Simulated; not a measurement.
# Levels of theory for the phonons of CoPS3 (C2/m)

Wanted: the same phonon run on CoPS3 (C2/m) at several levels of theory.

Method: DFT PBEsol, scalar-relativistic, plane waves, PAW, in the first sound run; inputs show where later runs differ.

Report form: the programs' logs are mostly left out.

## 1. The structure

Symmetry: C2/m, No. 12, monoclinic system. Conventional cell: a = 5.770 Å, b = 9.993 Å, c = 6.860 Å, α = 90.00°, β = 106.34°, γ = 90.00°. Co has 6 S at 2.35 to 2.36 Å nearest. P has 3 S at 2.07 to 2.08 Å and 1 P at 2.16 Å nearest. Nearest to S lie 1 P at 2.07 Å and 2 Co at 2.35 Å. Nearest to S lie 1 P at 2.08 Å and 2 Co at 2.36 Å. Farther neighbours and most contacts between anions are not listed.

## 2. Bringing the structure to rest

The cell and atoms are relaxed, since residual forces and stress would shift the frequencies.

Input file input.yaml:

```yaml
crystal:
  lattice:
    - [2.885212, -4.996434, 0.0]
    - [2.885212, 4.996434, 0.0]
    - [-1.929469, 0.0, 6.582671]
  atoms:
    - { symbol: Co, position: [0.333284, 0.666716, 0.5], spin: 0.84 }
    - { symbol: Co, position: [0.666716, 0.333284, 0.5], spin: 0.84 }
    - { symbol: P, position: [0.055655, 0.055655, 0.664321] }
    - { symbol: P, position: [0.944345, 0.944345, 0.335679] }
    - { symbol: S, position: [0.0727, 0.427387, 0.717393] }
    - { symbol: S, position: [0.572613, 0.9273, 0.282607] }
    - { symbol: S, position: [0.2811, 0.2811, 0.281847] }
    - { symbol: S, position: [0.7189, 0.7189, 0.718153] }
    - { symbol: S, position: [0.427387, 0.0727, 0.717393] }
    - { symbol: S, position: [0.9273, 0.572613, 0.282607] }
kpoints:
  mp_grid: { grid: [6, 6, 6] }
hamiltonian:
  xc: pbesol
scf:
  occupations: { method: gaussian, width: 0.1 }
output:
  forces: true
  stress: true
  eigenvalues: true
  populations: true
magnetization:
  spin_polarized: true
relax:
  adjacent_minimum: "off"
  f_tol: 0.005
  max_steps: 80
  cell: { stress_tol: 0.05 }
```

Started as:

```
$ dft run input.yaml --threads 16 --pin off --max-ram 61440MiB --backend cuda --events-out ev --progress --plain --runs-dir out
```

The job ended after 18 s (1 × NVIDIA GB200 with 16 threads of Arm Neoverse V2, shared host; peak memory 1.1 GiB).

Relaxation path:

```tsv
step	energy less that of the first step (eV)	largest force component (eV/Å)	pressure (GPa)	volume (Å³)
1	0.0000	0.3209	-3.16	189.79
2	-0.0928	0.2797	-1.09	180.91
3	-0.1642	0.4624	0.13	176.74
4	-0.1214	0.6312	5.47	168.27
5	-0.2096	0.3907	0.06	184.57
6	-0.2661	0.3105	0.92	177.58
7	-0.2716	0.1848	0.71	177.10
8	-0.2717	0.1104	-0.65	178.43
9	-0.2799	0.0168	0.05	174.75
10	-0.2800	0.0058	0.02	174.70
11	-0.2801	0.0019	0.00	174.63
12*	-0.2780	0.0019	-0.01	174.63
```

Relaxation steps marked * repeat the geometry before them on a plane-wave basis chosen anew for their cell, so energy and pressure can jump there. Relaxation step 4 was tried and not accepted.

Forces are held to the 4 operations that the run works with; a distortion that breaks them can't arise in this run.

```tsv
cell as run	before	after	change
a (Å)	5.770	5.733	-0.6 %
b (Å)	5.770	5.733	-0.6 %
c (Å)	6.860	6.419	-6.4 %
α (°)	98.09	98.56	+0.5 %
β (°)	98.09	98.56	+0.5 %
γ (°)	119.99	119.90	-0.1 %
volume (Å³/atom)	18.98	17.46	-8.0 %
```

The atoms that moved most (Å, as changes of fractional coordinates times the final cell):

```tsv
atom	dx	dy	dz	length
P4	0.003	0.000	-0.106	0.106
P3	-0.003	0.000	0.106	0.106
S8	-0.084	0.000	0.005	0.084
S7	0.084	0.000	-0.005	0.084
S5	0.039	0.065	0.009	0.077
S9	0.039	-0.065	0.009	0.077
S10	-0.039	-0.065	-0.009	0.077
S6	-0.039	0.065	-0.009	0.077
```

This step gave:

```
pressure          : -0.01128 GPa
volume per atom   : 17.46 Å³
gap on the k-mesh : 0 eV
```

In this step the volume went from 18.98 to 17.46 Å³/atom.

## 3. Relaxing to small forces for the phonons

Phonons need a cell at rest on their own settings, so the relaxation is repeated with tight tolerances on forces and stress on the k mesh and occupations of the first response run.

Input file input.yaml:

```yaml
crystal:
  lattice:
    - [2.8709337341, -4.962189168, 0.0026470499]
    - [2.8709337341, 4.962189168, 0.0026470499]
    - [-1.9138811922, 0.0, 6.1273595926]
  atoms:
    - { symbol: Co, position: [0.3329668668, 0.6670331332, 0.5] }
    - { symbol: Co, position: [0.6670331332, 0.3329668668, 0.5] }
    - { symbol: P, position: [0.0608782033, 0.0608782033, 0.6816099598] }
    - { symbol: P, position: [0.9391217967, 0.9391217967, 0.3183900402] }
    - { symbol: S, position: [0.0734555397, 0.441274063, 0.7189107918] }
    - { symbol: S, position: [0.558725937, 0.9265444603, 0.2810892082] }
    - { symbol: S, position: [0.2954550178, 0.2954550178, 0.2809464656] }
    - { symbol: S, position: [0.7045449822, 0.7045449822, 0.7190535344] }
    - { symbol: S, position: [0.441274063, 0.0734555397, 0.7189107918] }
    - { symbol: S, position: [0.9265444603, 0.558725937, 0.2810892082] }
kpoints:
  mp_grid: { grid: [6, 6, 6] }
hamiltonian:
  xc: pbesol
scf:
  occupations: { method: methfessel_paxton, width: 0.15 }
output:
  forces: true
  stress: true
  eigenvalues: true
relax:
  adjacent_minimum: "off"
  f_tol: 0.001
  max_steps: 60
  cell: { stress_tol: 0.01 }
```

Run time: 7.1 s. Hardware: 1 × NVIDIA GB200 with 16 threads; peak memory 1.1 GiB; 20 s of CPU time.

Relaxation path:

```tsv
step	energy less that of the first step (eV)	largest force component (eV/Å)	pressure (GPa)	volume (Å³)
1	0.0000	0.0088	0.00	174.63
2	0.0000	0.0044	0.00	174.61
3	-0.0001	0.0047	0.00	174.50
4	-0.0001	0.0042	0.00	174.50
5	-0.0001	0.0016	0.00	174.51
6	-0.0001	0.0006	0.00	174.53
7*	-0.0001	0.0006	0.00	174.53
```

Relaxation steps marked * repeat the geometry before them on a plane-wave basis chosen anew for their cell, so energy and pressure can jump there.

The run keeps the 4 symmetry operations that it works with, so distortions that break them were not tested.

```tsv
cell as run	before	after	change
a (Å)	5.733	5.734	+0.0 %
b (Å)	5.733	5.734	+0.0 %
c (Å)	6.419	6.407	-0.2 %
α (°)	98.56	98.48	-0.1 %
β (°)	98.56	98.48	-0.1 %
γ (°)	119.90	119.91	+0.0 %
volume (Å³/atom)	17.46	17.45	-0.1 %
```

This step gave:

```yaml
pressure: 0.001078 GPa
volume_per_atom: 17.45 Å³
```

The largest force component left is 0.64 meV/Å and the pressure is 0.001 GPa, within the tolerances set. The cell now holds 17.45 Å³/atom.

## 4. Phonons at this level, level PBEsol, PAW

Phonons at the base level, against which the other rungs are read.

Input file input.yaml:

```yaml
crystal:
  lattice:
    - [2.8710438887, -4.9635539913, 0.0078121469]
    - [2.8710438887, 4.9635539913, 0.0078121469]
    - [-1.9029225583, 0.0, 6.1183201866]
  atoms:
    - { symbol: Co, position: [0.3329577563, 0.6670422437, 0.5] }
    - { symbol: Co, position: [0.6670422437, 0.3329577563, 0.5] }
    - { symbol: P, position: [0.060226606, 0.060226606, 0.681883869] }
    - { symbol: P, position: [0.939773394, 0.939773394, 0.318116131] }
    - { symbol: S, position: [0.0725863739, 0.4405483918, 0.7189502272] }
    - { symbol: S, position: [0.5594516082, 0.9274136261, 0.2810497728] }
    - { symbol: S, position: [0.2965179005, 0.2965179005, 0.2808919385] }
    - { symbol: S, position: [0.7034820995, 0.7034820995, 0.7191080615] }
    - { symbol: S, position: [0.4405483918, 0.0725863739, 0.7189502272] }
    - { symbol: S, position: [0.9274136261, 0.5594516082, 0.2810497728] }
kpoints:
  mp_grid: { grid: [6, 6, 6] }
hamiltonian:
  xc: pbesol
scf:
  occupations: { method: methfessel_paxton, width: 0.15 }
output:
  eigenvalues: true
phonons:
  method: dfpt
```

Run time: 11 s. Hardware: 1 × NVIDIA GB200 with 16 threads; peak memory 5.2 GiB.

Numbers from this step:

- sum-rule residual before enforcement: 4.84e-5 eV/Å²
- point group: 2/m
- highest optical mode at the zone centre (no LO-TO term): 446.3 cm⁻¹
- lowest optical zone-centre mode: -116.3 cm⁻¹

Patterns of degenerate modes are one choice out of their space. Modes at Γ, with each element's share of the kinetic energy (negative means imaginary):

```tsv
mode	frequency (cm⁻¹)	symmetry	Co %	P %	S %
1	-116.3	Bu	3	53	44
2	0.0	acoustic	32	17	52
3	0.0	acoustic	32	17	52
4	0.0	acoustic	32	17	52
5	149.9	Bg	56	0	43
6	163.2	Ag	23	12	65
7	164.7	Bg	24	12	64
8	203.9	Bu	12	10	78
9	207.3	Au	12	11	76
10	208.1	Ag	23	14	64
11	210.4	Bg	23	14	63
12	219.7	Ag	0	4	96
13	225.2	Au	1	13	86
14	225.3	Bu	1	14	84
15	255.5	Bg	4	3	94
16	256.8	Ag	1	3	96
17	259.5	Bu	53	13	35
18	282.0	Ag	52	2	46
19	283.6	Bg	50	3	47
20	288.0	Au	1	0	99
21	298.4	Bg	43	0	57
22	299.1	Bu	55	2	43
23	299.6	Au	55	2	44
24	306.4	Ag	0	8	91
25	367.2	Bu	13	17	70
26	420.9	Ag	1	71	28
27	428.7	Bg	1	67	32
28	433.3	Ag	0	86	14
29	439.3	Bu	0	57	43
30	446.3	Au	0	57	43
```

Displacements in mode 1 (-116.3 cm⁻¹), the largest set to 1:
```
Co1  0.00  0.00 -0.16
Co2  0.00  0.00 -0.16
P3  -0.01  0.00  1.00
P4  -0.01  0.00  1.00
S5   0.24  0.39 -0.22
S6   0.24 -0.39 -0.22
S7  -0.48  0.00 -0.23
S8  -0.48  0.00 -0.23
S9   0.24 -0.39 -0.22
S10  0.24  0.39 -0.22
```

Displacements in mode 27 (428.7 cm⁻¹), the largest set to 1:
```
Co1  0.08  0.00  0.00
Co2 -0.08  0.00  0.00
P3   0.00 -1.00  0.00
P4   0.00  1.00  0.00
S5   0.17  0.42  0.12
S6   0.17 -0.42  0.12
S7   0.00 -0.12  0.00
S8   0.00  0.12  0.00
S9  -0.17  0.42 -0.12
S10 -0.17 -0.42 -0.12
```

Acoustic zeros apart, the lowest mode solved is imaginary, 116.3i cm⁻¹, so the energy falls along it.

## 5. Relaxation at the next level

LDA is the simplest rung. It overbinds, so a smaller cell is to be expected. The cell is relaxed at this level first, starting from the base cell; the level goes from PBEsol, PAW to LDA, PAW.

This step: DFT LDA, scalar-relativistic, plane waves, PAW.

input.yaml: that of step 4 with these lines changed.

```diff
@@ -19,3 +19,3 @@
 hamiltonian:
-  xc: pbesol
+  xc: lda
 scf:
@@ -23,4 +23,9 @@
 output:
+  forces: true
+  stress: true
   eigenvalues: true
-phonons:
-  method: dfpt
+relax:
+  adjacent_minimum: "off"
+  f_tol: 0.001
+  max_steps: 60
+  cell: { stress_tol: 0.01 }
```

The job ended after 12 s (1 × NVIDIA GB200 with 16 threads; peak memory 1.1 GiB).

Relaxation path:

```tsv
step	energy less that of the first step (eV)	largest force component (eV/Å)	pressure (GPa)	volume (Å³)
1	0.0000	0.1809	-2.58	174.53
2	-0.0556	0.1456	-0.76	165.65
3	-0.0645	0.0606	0.33	162.88
4	-0.0650	0.0490	0.11	164.08
5	-0.0657	0.0267	-0.01	163.93
6	-0.0660	0.0086	0.00	163.77
7	-0.0661	0.0034	0.00	163.73
8	-0.0661	0.0031	0.00	163.72
9	-0.0661	0.0018	0.00	163.72
10	-0.0661	0.0001	0.00	163.72
11*	-0.0636	0.0004	-0.02	163.72
12	-0.0637	0.0028	0.00	163.57
13	-0.0637	0.0009	0.00	163.55
14*	-0.0636	0.0009	0.00	163.55
```

Relaxation steps marked * repeat the geometry before them on a plane-wave basis chosen anew for their cell, so energy and pressure can jump there.

The run keeps the 4 symmetry operations that it works with, so distortions that break them were not tested.

```tsv
cell as run	before	after	change
a (Å)	5.734	5.695	-0.7 %
b (Å)	5.734	5.695	-0.7 %
c (Å)	6.407	6.099	-4.8 %
α (°)	98.48	98.86	+0.4 %
β (°)	98.48	98.86	+0.4 %
γ (°)	119.91	119.69	-0.2 %
volume (Å³/atom)	17.45	16.35	-6.3 %
```

The atoms that moved most (Å, as changes of fractional coordinates times the final cell):

```tsv
atom	dx	dy	dz	length
P4	0.002	0.000	-0.055	0.055
P3	-0.002	0.000	0.055	0.055
S8	-0.019	0.000	0.051	0.054
S7	0.019	0.000	-0.051	0.054
S10	-0.008	-0.007	-0.053	0.054
S6	-0.008	0.007	-0.053	0.054
S9	0.008	-0.007	0.053	0.054
S5	0.008	0.007	0.053	0.054
```

Final coordinates:

```cif
data_structure
_symmetry_space_group_name_H-M 'P 1'
_symmetry_Int_Tables_number 1
_cell_length_a 5.6946
_cell_length_b 5.6946
_cell_length_c 6.0994
_cell_angle_alpha 98.861
_cell_angle_beta 98.861
_cell_angle_gamma 119.694
_cell_volume 163.55
loop_
_atom_site_label
_atom_site_type_symbol
_atom_site_fract_x
_atom_site_fract_y
_atom_site_fract_z
_atom_site_occupancy
Co1 Co 0.33241 0.66759 0.50000 1
Co2 Co 0.66759 0.33241 0.50000 1
P3 P 0.06304 0.06304 0.69133 1
P4 P 0.93696 0.93696 0.30867 1
S5 S 0.07627 0.44566 0.72809 1
S6 S 0.55434 0.92373 0.27191 1
S7 S 0.29704 0.29704 0.27217 1
S8 S 0.70296 0.70296 0.72783 1
S9 S 0.44566 0.07627 0.72809 1
S10 S 0.92373 0.55434 0.27191 1
```

This step gave:

```yaml
pressure: -0.002441 GPa
volume_per_atom: 16.35 Å³
```

The volume is 16.35 Å³/atom, -6.3 % against the base level.

The cell shrank by 6.3 % in volume. First to last step the energy falls by 0.064 eV, across changes of basis; the largest move, 0.05 Å, is that of P4 and 7 other atoms alike.

## 6. Phonons at this level, level LDA, PAW

Phonons at this level's own cell.

Input file input.yaml:

```yaml
crystal:
  lattice:
    - [2.8604828078, -4.9240755291, 0.0099058109]
    - [2.8604828078, 4.9240755291, 0.0099058109]
    - [-1.8905921889, 0.0, 5.7990217891]
  atoms:
    - { symbol: Co, position: [0.3324082979, 0.6675917021, 0.5] }
    - { symbol: Co, position: [0.6675917021, 0.3324082979, 0.5] }
    - { symbol: P, position: [0.063036643, 0.063036643, 0.691326879] }
    - { symbol: P, position: [0.936963357, 0.936963357, 0.308673121] }
    - { symbol: S, position: [0.0762679685, 0.4456632097, 0.728088967] }
    - { symbol: S, position: [0.5543367903, 0.9237320315, 0.271911033] }
    - { symbol: S, position: [0.2970440638, 0.2970440638, 0.2721702318] }
    - { symbol: S, position: [0.7029559362, 0.7029559362, 0.7278297682] }
    - { symbol: S, position: [0.4456632097, 0.0762679685, 0.728088967] }
    - { symbol: S, position: [0.9237320315, 0.5543367903, 0.271911033] }
kpoints:
  mp_grid: { grid: [6, 6, 6] }
hamiltonian:
  xc: lda
scf:
  occupations: { method: methfessel_paxton, width: 0.15 }
output:
  eigenvalues: true
phonons:
  method: dfpt
```

The job ended after 10 s (1 × NVIDIA GB200 with 16 threads; peak memory 4.9 GiB).

Numbers from this step:

```yaml
sum_rule_residual_before_enforcement: 4.28e-5 eV/Å²
highest_optical_mode_at_the_zone_centre_no_lo_to_term: 444.7 cm⁻¹
lowest_optical_zone_centre_mode: -113.6 cm⁻¹
```

The highest optical mode at the zone centre (no LO-TO term) is 444.7 cm⁻¹, -1.6 cm⁻¹ against the base run, at a volume -6.3 % from the base. Acoustic zeros apart, the lowest mode solved is imaginary, 113.6i cm⁻¹, so the energy falls along it.

## 7. Outcome

```yaml
highest_optical_mode_at_the_zone_centre_no_lo_to_term_pbesol_paw: 446 cm⁻¹
highest_optical_mode_at_the_zone_centre_no_lo_to_term_lda_paw: 445 cm⁻¹
```

What this shows: Across the rungs the highest optical mode at the zone centre (no LO-TO term) spans 445 cm⁻¹ (LDA, PAW) to 446 cm⁻¹ (PBEsol, PAW), a spread of 0.4 % of the base value, while the cell spans 16.35 (LDA, PAW) to 17.45 Å³/atom (PBEsol, PAW). The structure has imaginary modes at every level. The lowest optical mode at Γ spans -116 cm⁻¹ (PBEsol, PAW) to -114 cm⁻¹ (LDA, PAW) (negative means imaginary). Starting moments collapsed in an early step, and the later runs are non-magnetic; if the real compound is magnetic, its cell and modes can differ much. With no gap, or one that is small against the smearing, the frequencies hang on the k mesh and the smearing, most of all near Kohn anomalies. The phonon runs are without spin polarisation, although Co often carries a moment. These are harmonic frequencies at zero temperature: anharmonic shifts, linewidths and thermal expansion are left out.

[Logs are printed without paths, hosts, clocks, repeated set-up lines and the standing remarks that a program may print on its own settings, such as how far it seeks lower states.]

[Hosts, paths, dates, database ids (printed as entryN), source tags and the programs' standing remarks are cut or masked in the printed files.]
